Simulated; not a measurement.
**AlRu: what the settings do to the optical spectrum**

Aim: to see which settings the spectrum of AlRu depends on, and what each costs.

Main program and level: unnamed code; DFT, PBE, plane-wave PAW, default files, scalar-relativistic, independent-particle optical response without local fields.

This is a report of a sequence of runs, with most program output left out.

### Step 1. Set-up

The structure is cubic, space group Pm-3m (No. 221). Conventional cell: a = 2.992 Å, b = 2.992 Å, c = 2.992 Å, α = 90.00°, β = 90.00°, γ = 90.00°. Nearest to Ru lie 8 Al at 2.59 Å. Al has 8 Ru at 2.59 Å nearest. Farther neighbours are not listed.

As a file:

```cif
data_structure
_symmetry_space_group_name_H-M 'Pm-3m'
_symmetry_Int_Tables_number 221
_cell_length_a 2.9916
_cell_length_b 2.9916
_cell_length_c 2.9916
_cell_angle_alpha 90.000
_cell_angle_beta 90.000
_cell_angle_gamma 90.000
_cell_volume 26.77
loop_
_atom_site_label
_atom_site_type_symbol
_atom_site_symmetry_multiplicity
_atom_site_Wyckoff_symbol
_atom_site_fract_x
_atom_site_fract_y
_atom_site_fract_z
_atom_site_occupancy
Ru1 Ru 1 b 0.50000 0.50000 0.50000 1
Al1 Al 1 a 0.00000 0.00000 0.00000 1
```

### Step 2. Spectrum

With the density converged, the vertical transitions are summed over the zone.

Contents of input.yaml:

```yaml
crystal:
  lattice:
    - [2.9916, 0.0, 0.0]
    - [0.0, 2.9916, 0.0]
    - [0.0, 0.0, 2.9916]
  atoms:
    - { symbol: Ru, position: [0.5, 0.5, 0.5] }
    - { symbol: Al, position: [0.0, 0.0, 0.0] }
kpoints:
  mp_grid: { grid: [10, 10, 10] }
scf:
  occupations: { method: fermi_dirac, width: 0.05 }
hamiltonian:
  xc: pbe
  pseudopotentials: { kind: paw }
output:
  optics:
    e_range: [0, 20]
    de: 0.05
    sigma: 0.15
    drude_damping: 0.1
    nscf_kmesh: { grid: [12, 12, 12] }
    bands: { spectra_wanted_up_to: 20 }
```

Command:

```
> dft run input.yaml --threads 4 --pin off --max-ram 8192MiB --backend cpu --events-out ev --progress --plain --runs-dir out
```

Wall time 7.7 s (4 threads of Intel Xeon 6975P-C (Granite Rapids), shared host); peak memory 1.1 GiB; 28 s of CPU time.

This step gave:

| Item | Value |
| --- | --- |
| main peak of the optical conductivity above 1 eV, first axis | 9.021 eV |
| Drude plasma energy, first axis | 7.749 eV |
| bands summed | 28 |
| spectra valid up to | 29.46 eV |
| program's estimate of the k-sum error in Im epsilon | 0.05 % |
| electrons in the f-sum | 13.86 |

The Im ε, any direction has structure finer than the step of the table below, so its rows give means over 0.5 eV, whole bins alone (the curve runs from 0.3 to 20 eV). Peaks (eV: height): 3.80: 12.5, 6.60: 10.8, 9.00: 11.1.

The Im ε, any direction by photon energy; means over each step:

```
photon energy (eV)  Im ε, any direction
               1.0                 8.99
               1.5                 3.14
               2.0                 4.27
               2.5                 9.27
               3.0                 11.8
               3.5                 11.3
               4.0                 11.4
               4.5                 7.23
               5.0                 4.27
               5.5                 3.25
               6.0                 4.30
               6.5                 9.04
               7.0                 7.39
               7.5                 6.68
               8.0                 9.01
               8.5                 10.5
               9.0                 10.8
               9.5                 7.90
              10.0                 6.50
              10.5                 5.92
              11.0                 3.89
              11.5                 3.13
              12.0                 2.74
              12.5                 2.13
              13.0                 1.72
              13.5                 1.90
              14.0                 1.90
              14.5                 1.58
              15.0                 1.35
              15.5                 1.19
              16.0                 1.12
              16.5                 1.04
              17.0                0.873
              17.5                0.746
              18.0                0.843
              18.5                0.876
              19.0                0.832
              19.5                0.810
```

### Step 3. Functional LDA

The cell stays as it is, so only the potential changes with the functional.

This step: DFT, LDA, plane-wave PAW, default files, scalar-relativistic, independent-particle optical response without local fields.

input.yaml: that of step 2 with these lines changed.

```diff
@@ -13,3 +13,3 @@
 hamiltonian:
-  xc: pbe
+  xc: lda
   pseudopotentials: { kind: paw }
```

Run time: 7.8 s. Hardware: 4 threads; peak memory 1.1 GiB.

Read-outs, printed or worked out from the files:

| Property | Result |
| --- | --- |
| main peak of the optical conductivity above 1 eV, first axis | 9.076 eV |
| Drude plasma energy, first axis | 7.767 eV |
| spectra valid up to | 29.41 eV |
| program's estimate of the k-sum error in Im epsilon | 0.04 % |
| electrons in the f-sum | 13.87 |

The Im ε has structure finer than the step of the table below, so its rows give means over 1 eV, whole bins alone (the curve runs from 0.3 to 20 eV). Peaks (eV: height): base run 3.8: 12.5, 6.6: 10.8, 9.0: 11.1; functional LDA 3.8: 12.6, 6.6: 10.8, 9.1: 10.5.

The runs together. Table of Im ε by photon energy; means over each step:

```
photon energy (eV)  base run  functional LDA
                 1      14.0            14.4
                 2      4.80            5.08
                 3      11.3            11.5
                 4      10.7            10.7
                 5      4.49            4.45
                 6      4.88            5.17
                 7      7.92            7.98
                 8      8.79            8.93
                 9      10.3            9.88
                10      6.61            6.48
                11      4.12            4.19
                12      2.70            2.66
                13      1.79            1.80
                14      1.86            1.85
                15      1.36            1.34
                16      1.11            1.10
                17     0.878           0.861
                18     0.830           0.834
                19     0.835           0.824
```

The conductivity's main peak above 1 eV goes from 9.02 to 9.08 eV and the Drude plasma energy along the first axis goes from 7.75 to 7.77 eV, at about the same cost.

### Step 4. Functional r2SCAN

Against step 2, at the same geometry, the functional and the cutoff change.

One rung up from the GGA: a meta-GGA.

This step: DFT, r2SCAN, plane-wave PAW, default files, scalar-relativistic, independent-particle optical response without local fields.

input.yaml: that of step 3 with these lines changed.

```diff
@@ -13,3 +13,3 @@
 hamiltonian:
-  xc: lda
+  xc: r2scan
   pseudopotentials: { kind: paw }
```

Total energies of two functionals don't compare. The cutoff isn't typed and follows the default for these files.

The job ended after 9.5 s (4 threads; peak memory 1.2 GiB; 35 s of CPU time).

Read-outs, printed or worked out from the files:

- main peak of the optical conductivity above 1 eV, first axis: 9.460 eV
- Drude plasma energy, first axis: 7.949 eV
- spectra valid up to: 30.84 eV
- program's estimate of the k-sum error in Im epsilon: 0.05 %
- electrons in the f-sum: 14.58

The Im ε has structure finer than the step of the table below, so its rows give means over 0.5 eV, whole bins alone (the curve runs from 0.3 to 20 eV). Peaks (eV: height): base run 3.80: 12.5, 6.60: 10.8, 9.00: 11.1; functional r2SCAN 4.15: 11.7, 7.05: 10.4, 9.45: 12.0.

The runs together. The Im ε by photon energy; means over each step:

```
photon energy (eV)  base run  functional r2SCAN
               1.0      8.99               8.97
               1.5      3.14               2.94
               2.0      4.27               2.95
               2.5      9.27               6.26
               3.0      11.8               10.6
               3.5      11.3               10.3
               4.0      11.4               11.0
               4.5      7.23               9.29
               5.0      4.27               5.56
               5.5      3.25               3.49
               6.0      4.30               3.29
               6.5      9.04               4.27
               7.0      7.39               9.21
               7.5      6.68               6.48
               8.0      9.01               5.77
               8.5      10.5               7.93
               9.0      10.8               9.76
               9.5      7.90               11.4
              10.0      6.50               8.15
              10.5      5.92               6.87
              11.0      3.89               5.66
              11.5      3.13               3.92
              12.0      2.74               3.08
              12.5      2.13               2.69
              13.0      1.72               2.42
              13.5      1.90               1.83
              14.0      1.90               1.60
              14.5      1.58               1.85
              15.0      1.35               1.72
              15.5      1.19               1.45
              16.0      1.12               1.27
              16.5      1.04               1.12
              17.0     0.873               1.05
              17.5     0.746              0.999
              18.0     0.843              0.843
              18.5     0.876              0.731
              19.0     0.832              0.827
              19.5     0.810              0.874
```

The conductivity's main peak above 1 eV goes from 9.02 to 9.46 eV and the Drude plasma energy along the first axis goes from 7.75 to 7.95 eV, at about the same cost.

### Step 5. Spin-orbit coupling

Spin-orbit coupling splits p, d and f bands, most on heavy atoms, and doubles the states to solve for.

This step: DFT, PBE, plane-wave PAW, default files, with spin-orbit coupling, independent-particle optical response without local fields.

input.yaml: that of step 4 with these lines changed.

```diff
@@ -13,4 +13,7 @@
 hamiltonian:
-  xc: r2scan
-  pseudopotentials: { kind: paw }
+  xc: pbe
+  pseudopotentials: { kind: paw_fr }
+magnetization:
+  noncollinear: true
+  spin_orbit: true
 output:
```

Wall time 51 s (4 threads); peak memory 1.7 GiB.

Read-outs, printed or worked out from the files:

- main peak of the optical conductivity above 1 eV, first axis: 8.975 eV
- Drude plasma energy, first axis: 7.614 eV
- bands summed: 54
- spectra valid up to: 27.09 eV
- electrons in the f-sum: 13.60

The Im ε has structure finer than the step of the table below, so its rows give means over 1 eV, whole bins alone (the curve runs from 0.3 to 20 eV). Peaks (eV: height): base run 3.8: 12.5, 6.6: 10.8, 9.0: 11.1; spin-orbit coupling 3.8: 12.2, 6.7: 10.8, 8.9: 11.2.

The runs together. The Im ε by photon energy; means over each step:

```
photon energy (eV)  base run  spin-orbit coupling
                 1      14.0                 15.5
                 2      4.80                 4.92
                 3      11.3                 11.3
                 4      10.7                 10.7
                 5      4.49                 4.53
                 6      4.88                 4.90
                 7      7.92                 7.94
                 8      8.79                 8.76
                 9      10.3                 10.3
                10      6.61                 6.60
                11      4.12                 4.14
                12      2.70                 2.69
                13      1.79                 1.80
                14      1.86                 1.86
                15      1.36                 1.36
                16      1.11                 1.11
                17     0.878                0.880
                18     0.830                0.828
                19     0.835                0.835
```

The conductivity's main peak above 1 eV goes from 9.02 to 8.98 eV and the Drude plasma energy along the first axis goes from 7.75 to 7.61 eV, at 6.6 times the base run's time.

### Step 6. The ladder

Times are for 4 threads of Intel Xeon 6975P-C (Granite Rapids), shared host. Results by setting:

```
no.                  run  Drude plasma energy, first axis (eV)  main peak of the optical conductivity above 1 eV, first axis (eV)   time  memory (GiB)
  1             spectrum                                 7.749                                                              9.021  7.7 s           1.1
  2       functional LDA                                 7.767                                                              9.076  7.8 s           1.1
  3    functional r2SCAN                                 7.949                                                              9.460  9.5 s           1.2
  4  spin-orbit coupling                                 7.614                                                              8.975   51 s           1.7
```

### Step 7. What came out

```yaml
main_peak_of_the_optical_conductivity_above_1_ev_first_axis: 9.02 eV
drude_plasma_energy_first_axis: 7.75 eV
```

**Reading.** The Drude plasma energy along the first axis moves most in “functional r2SCAN” (+3 %) and “spin-orbit coupling” (-2 %). It changes by under 1 % in “functional LDA”. Along x the bare Drude plasma energy is 7.7 eV; Re ε first rises through zero at 2.04 eV, far lower, because interband transitions screen the carriers. Im ε is 4.3 there, so the loss peak at that energy is weak. Across the runs of step 6 the Drude plasma energy, first axis runs from 7.61 eV (spin-orbit coupling) to 7.95 eV (functional r2SCAN), while the wall time spans a factor of 6.6. In the base run ε includes the program's bounded estimate of what the bands above those summed add. The carriers' damping of 0.1 eV is typed, not computed; at 0.8 eV the carriers give 77 % of Im ε along the first axis; the rest comes from the sum over bands, which at low energy also holds close bands and the noise of the mesh. The Fermi-Dirac width of 0.05 eV acts as an electron temperature of 580 K in the carriers' term.

[Logs are printed without paths, hosts, clocks, repeated set-up lines and the standing remarks that a program may print on its own settings, such as how far it seeks lower states.]

[Hosts, paths, dates, database ids (printed as entryN), source tags and the programs' standing remarks are cut or masked in the printed files.]
